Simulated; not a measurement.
The system is GdOsN2, space group Amm2.

```xyz
8
Lattice="4.0350 0.0000 0.0000 0.0000 2.0459 3.4909 0.0000 -4.0918 6.9818" Properties=species:S:1:pos:R:3 pbc="T T T"
Gd    0.0000    0.0000    0.3978
Gd    0.0000   -2.0459    3.8887
Os    2.0175    0.0000    2.7326
Os    2.0175   -2.0459    6.2235
N     2.0175   -0.6970    4.6660
N     2.0175   -2.7430    8.1569
N     2.0175    0.6970    4.6660
N     2.0175   -1.3489    8.1569
```

Method: PBE with U = 6 eV on Gd f and U = 1.5 eV on Os d; plane-wave spin-polarised DFT, collinear, default PAW files, self-consistent single point. Settings: cutoff 420 eV, 8×8×4 k-mesh, Fermi-Dirac occupations, smearing width 0.1 eV, search for lower states off, initial order antiferro q=(0,0,1/2) +-+-, supercell matrix ([1, 0, 0], [0, 1, 0], [0, 0, 2]), start orbitals matrices of the lowest run so far, starting moments 7 -7 2 -2 0 0 0 0 μB. Functional: PBE with U = 6 eV on Gd f and U = 1.5 eV on Os d. The program's own search for lower states was off in the run that this rests on. The 4f shell is half filled, so it carries no orbital moment to first order.

Q: Predict the site moment.

By Hund's rule a half-filled 4f shell holds seven parallel spins, so Gd carries about 7 μB. Opposed moments of equal size cancel, so the cell has no net moment. Symmetry leaves 4 kinds of site among the 8 atoms, and equivalent atoms carry values of equal size. Of the site moment by atom, the largest in size is 6.96 μB, on Gd1.

Site moment by atom:

```tsv
atom	site moment (μB)
Gd1	6.96
Gd2	-6.96
Os3	-0.03
Os4	0.03
N5	0.02
N6	-0.02
N7	-0.02
N8	0.02
```

The run (SCF, PBE+U, spin-polarised, GdOsN2, 8 atoms, k-mesh 8×8×4, cutoff 420 eV) took 71 s on 2 threads of Arm Neoverse V1, shared host.

[Logs and program files are shortened in this print: banners, set-up blocks, solver, clock and traceback lines can be left out without a mark of their own.]

[Logs are printed without paths, hosts, clocks, repeated set-up lines and the standing remarks that a program may print on its own settings, such as how far it seeks lower states.]

[Hosts, paths, dates, database ids (printed as entryN), source tags and the programs' standing remarks are cut or masked in the printed files.]

[Where a cell is said to come from a database of computed structures, the database is the Materials Project.]
